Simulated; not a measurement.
# PbS (Galena): what the settings do to the optical spectrum, part 2 of 2

Settings are changed, step by step, from a base run on PbS (Galena). The cell comes from an older database entry, whose edges can differ from later determinations, mostly by under a per cent.

DFT, PBE, plane-wave PAW, default files, scalar-relativistic, independent-particle optical response without local fields.

So far, electronic dielectric constant ε∞, mean over x, y and z (by symmetry where fewer were run): step 2 (spectrum) 17.9.

The database entry behind the starting cell differs from later determinations by our own check (about 0.1 % short), so it need not match the best structure at ambient conditions.

## Step 6: Scissors of 1.6 eV

input.yaml

```yaml
crystal:
  lattice:
    - [0.0, 2.96575, 2.96575]
    - [2.96575, 0.0, 2.96575]
    - [2.96575, 2.96575, 0.0]
  atoms:
    - { symbol: Pb, position: [0.0, 0.0, 0.0] }
    - { symbol: S, position: [0.5, 0.5, 0.5] }
kpoints:
  mp_grid: { grid: [7, 7, 7] }
scf:
  occupations: { method: fixed }
hamiltonian:
  xc: pbe
  pseudopotentials: { kind: paw }
output:
  optics:
    e_range: [0, 14]
    de: 0.05
    sigma: 0.1
    scissors: 1.6
    nscf_kmesh: { grid: [8, 8, 8] }
    bands: { spectra_wanted_up_to: 14 }
```

Launch:

```console
> dft run input.yaml --threads 4 --pin off --max-ram 8192MiB --backend cpu --events-out ev --progress --plain --runs-dir out
```

Numbers of over 12 decimals in the logs are rounded to 6 here.

The program printed:

```text
[...]
Crystal: 2 atoms, lattice volume = 52.172 Å³
Basis set: ecut = 420 eV, 965 PW (Γ)
Bands: 14, of which v1, the nominal top of the filled ones, is band 10 counted from 1 (9 counted from 0)
[...]
k-points: 20 of 343
[...]
SCF 1 converged in 10 iterations: F = -12809.559464 eV  dr2 = 1.63e-15
[...]
SCF converged after 10 iterations
Free energy (F): -12809.559464 eV
[...]
Fermi energy:    8.192813 eV
[...]
(head of the table of spectra)
# eps_inf(xx yy zz) = 11.586482 11.586482 11.586482
# eps_inf_bands = all
# eps_inf_summed_bands(xx yy zz) = 11.458352 11.458352 11.458352
# eps_inf_completed(xx yy zz) = 11.586482 11.586482 11.586482
# k_sum = mesh_cells
# eps2_relative_error = 0.0091
# eps_inf_relative_error = 0.0038
# f_sum_n_eff(xx yy zz) = 13.167503 13.167503 13.167503 of n_electrons = 20.000000
# f_sum_n_eff_momentum_only(xx yy zz) = 11.791261 11.791261 11.791261
# n_bands = 26
# n_bands_set_by = photon_energy
# valid_up_to_ev = 21.721886
# evaluated_top_ev = 41.250000
# all_electron_strengths = true
# band_completion = completed
# lanczos_steps = 7
# wanted_up_to_ev = 14.000000
# change_inside_cells = 0.0002 (estimated)
```

Run time: 3.2 s. Hardware: 4 threads of AMD EPYC 9R14 (Zen 4), shared host; peak memory 0.6 GiB.

Read-outs, printed or worked out from the files:

| Property | Result |
| --- | --- |
| electronic dielectric constant ε∞, mean over x, y and z (by symmetry where fewer were run) | 11.59 |
| absorption onset, first axis (α over 10⁴ cm⁻¹, or the direct gap if that lies higher) | 1.958 eV |
| main peak of Im epsilon, first axis | 4.623 eV |
| photocurrent from vertical transitions in a film 500 nm thick on a perfect mirror (two passes), AM1.5G, no front reflection, all carriers collected | 15.18 mA/cm² |
| least direct gap on the mesh | 1.958 eV |
| bands summed | 26 |
| spectra valid up to | 21.72 eV |
| program's estimate of the k-sum error in Im epsilon | 0.91 % |
| electrons in the f-sum | 13.17 |

The runs together. Im ε against photon energy; read off at these points:

```csv
photon energy (eV),base run,scissors of 1.6 eV
0.00,0,0
0.50,1.34,0
1.00,2.75,0
1.50,5.49,0
2.00,10.8,0.820
2.50,22.5,2.38
3.00,37.6,4.80
3.50,19.3,9.90
4.00,12.6,19.6
4.50,8.28,35.7
4.60,7.56,37.6
5.00,5.37,22.8
5.50,4.01,13.3
6.00,3.03,9.11
6.50,2.64,5.80
7.00,3.26,4.15
7.50,2.65,3.20
8.00,2.51,2.67
8.50,4.27,2.96
9.00,2.75,3.79
9.50,2.79,2.37
10.00,2.39,3.62
10.50,2.05,2.87
11.00,1.83,3.07
11.50,1.69,2.32
12.00,1.48,2.06
12.50,1.21,1.90
13.00,0.837,1.77
13.50,0.580,1.47
14.00,0.515,1.27
```

ε∞ goes from 17.9 to 11.6, the least direct gap goes from 0.358 to 1.96 eV, the onset goes from 0.567 to 1.96 eV and the main peak goes from 3.02 to 4.62 eV, at about the same cost.

## Step 7: Scissors of 2 eV

Changes to input.yaml since step 6:

```diff
@@ -20,3 +20,3 @@
     sigma: 0.1
-    scissors: 1.6
+    scissors: 2.0
     nscf_kmesh: { grid: [8, 8, 8] }
```

The program printed:

```text
[...]
Crystal: 2 atoms, lattice volume = 52.172 Å³
Basis set: ecut = 420 eV, 965 PW (Γ)
Bands: 14, of which v1, the nominal top of the filled ones, is band 10 counted from 1 (9 counted from 0)
[...]
k-points: 20 of 343
[...]
SCF 1 converged in 10 iterations: F = -12809.559464 eV  dr2 = 1.63e-15
[...]
SCF converged after 10 iterations
Free energy (F): -12809.559464 eV
[...]
Fermi energy:    8.192813 eV
[...]
(head of the table of spectra)
# eps_inf(xx yy zz) = 10.758536 10.758536 10.758536
# eps_inf_bands = all
# eps_inf_summed_bands(xx yy zz) = 10.631478 10.631478 10.631478
# eps_inf_completed(xx yy zz) = 10.758536 10.758536 10.758536
# k_sum = mesh_cells
# eps2_relative_error = 0.0092
# eps_inf_relative_error = 0.0038
# f_sum_n_eff(xx yy zz) = 13.167503 13.167503 13.167503 of n_electrons = 20.000000
# f_sum_n_eff_momentum_only(xx yy zz) = 11.791261 11.791261 11.791261
# n_bands = 26
# n_bands_set_by = photon_energy
# valid_up_to_ev = 22.121886
# evaluated_top_ev = 41.650000
# all_electron_strengths = true
# band_completion = completed
# lanczos_steps = 7
# wanted_up_to_ev = 14.000000
# change_inside_cells = 0.0002 (estimated)
```

The job ended after 3.1 s (4 threads; peak memory 0.61 GiB).

Numbers from this step:

- electronic dielectric constant ε∞, mean over x, y and z (by symmetry where fewer were run): 10.76
- absorption onset, first axis (α over 10⁴ cm⁻¹, or the direct gap if that lies higher): 2.358 eV
- main peak of Im epsilon, first axis: 5.023 eV
- photocurrent from vertical transitions in a film 500 nm thick on a perfect mirror (two passes), AM1.5G, no front reflection, all carriers collected: 7.953 mA/cm²
- least direct gap on the mesh: 2.358 eV
- spectra valid up to: 22.12 eV
- program's estimate of the k-sum error in Im epsilon: 0.92 %

The runs together. The Im ε by photon energy; read off at these points:

```csv
photon energy (eV),base run,scissors of 2 eV
0.0,0,0
0.5,1.34,0
1.0,2.75,0
1.5,5.49,0
2.0,10.8,0
2.5,22.5,1.33
3.0,37.6,2.76
3.5,19.3,5.49
4.0,12.6,10.8
4.5,8.28,22.5
5.0,5.37,37.6
5.5,4.01,19.3
6.0,3.03,12.6
6.5,2.64,8.28
7.0,3.26,5.38
7.5,2.65,4.01
8.0,2.51,3.04
8.5,4.27,2.64
9.0,2.75,3.26
9.5,2.79,2.65
10.0,2.39,2.51
10.5,2.05,4.27
11.0,1.83,2.75
11.5,1.69,2.79
12.0,1.48,2.39
12.5,1.21,2.05
13.0,0.837,1.83
13.5,0.580,1.69
14.0,0.515,1.48
```

ε∞ goes from 17.9 to 10.8, the least direct gap goes from 0.358 to 2.36 eV, the onset goes from 0.567 to 2.36 eV and the main peak goes from 3.02 to 5.02 eV, at about the same cost.

## Step 8: The ladder

Times are for 4 threads of AMD EPYC 9R14 (Zen 4), shared host. The runs compared:

```csv
no.,run,least direct gap on the mesh (eV),"absorption onset, first axis (α over 10⁴ cm⁻¹, or the direct gap if that lies higher) (eV)","electronic dielectric constant ε∞, mean over x, y and z (by symmetry where fewer were run)","main peak of Im epsilon, first axis (eV)",time,memory (GiB)
1,spectrum,0.3578,0.5672,17.87,3.023,3.6 s,0.61
2,scissors of 0.4 eV,0.7578,0.8276,15.50,3.423,3.2 s,0.62
3,scissors of 0.8 eV,1.158,1.180,13.85,3.823,3.3 s,0.62
4,scissors of 1.2 eV,1.558,1.558,12.59,4.223,3.4 s,0.61
5,scissors of 1.6 eV,1.958,1.958,11.59,4.623,3.2 s,0.60
6,scissors of 2 eV,2.358,2.358,10.76,5.023,3.1 s,0.61
```

## Step 9: Results

```yaml
electronic_dielectric_constant_eps_infinity_mean_over_x_y_and_z_by_symmetry_where_fewer_were_run_independent_particles: 17.9
absorption_onset_first_axis_alpha_over_1e4_cm_minus1_or_the_direct_gap_if_that_lies_higher: 0.567 eV
main_peak_of_im_epsilon_first_axis: 3.02 eV
photocurrent_from_vertical_transitions_in_a_film_500_nm_thick_on_a_perfect_mirror_two_passes_am1p5g_no_front_reflection_all_carriers_collected: 62.9 mA/cm²
```

**Reading.** ε∞ moves most in “scissors of 2 eV” (-40 %), “scissors of 1.6 eV” (-35 %) and “scissors of 1.2 eV” (-30 %). The absorption coefficient passes 10⁴ cm⁻¹ at 0.57 eV, in the infrared, so it absorbs across the visible. Across the runs of step 8 the least direct gap on the mesh runs from 0.358 eV (spectrum) to 2.36 eV (scissors of 2 eV). Excitons and phonon-assisted transitions are missing, and so are local fields; PBE gaps are as a rule too small, which pulls the onset down and ε∞ up, while the missing spin-orbit coupling works the other way with such heavy atoms. In the base run ε includes the program's bounded estimate of what the bands above those summed add. Spin-orbit coupling is left out although heavy atoms are present.

[Logs are printed without paths, hosts, clocks, repeated set-up lines and the standing remarks that a program may print on its own settings, such as how far it seeks lower states.]

[Hosts, paths, dates, database ids (printed as entryN), source tags and the programs' standing remarks are cut or masked in the printed files.]
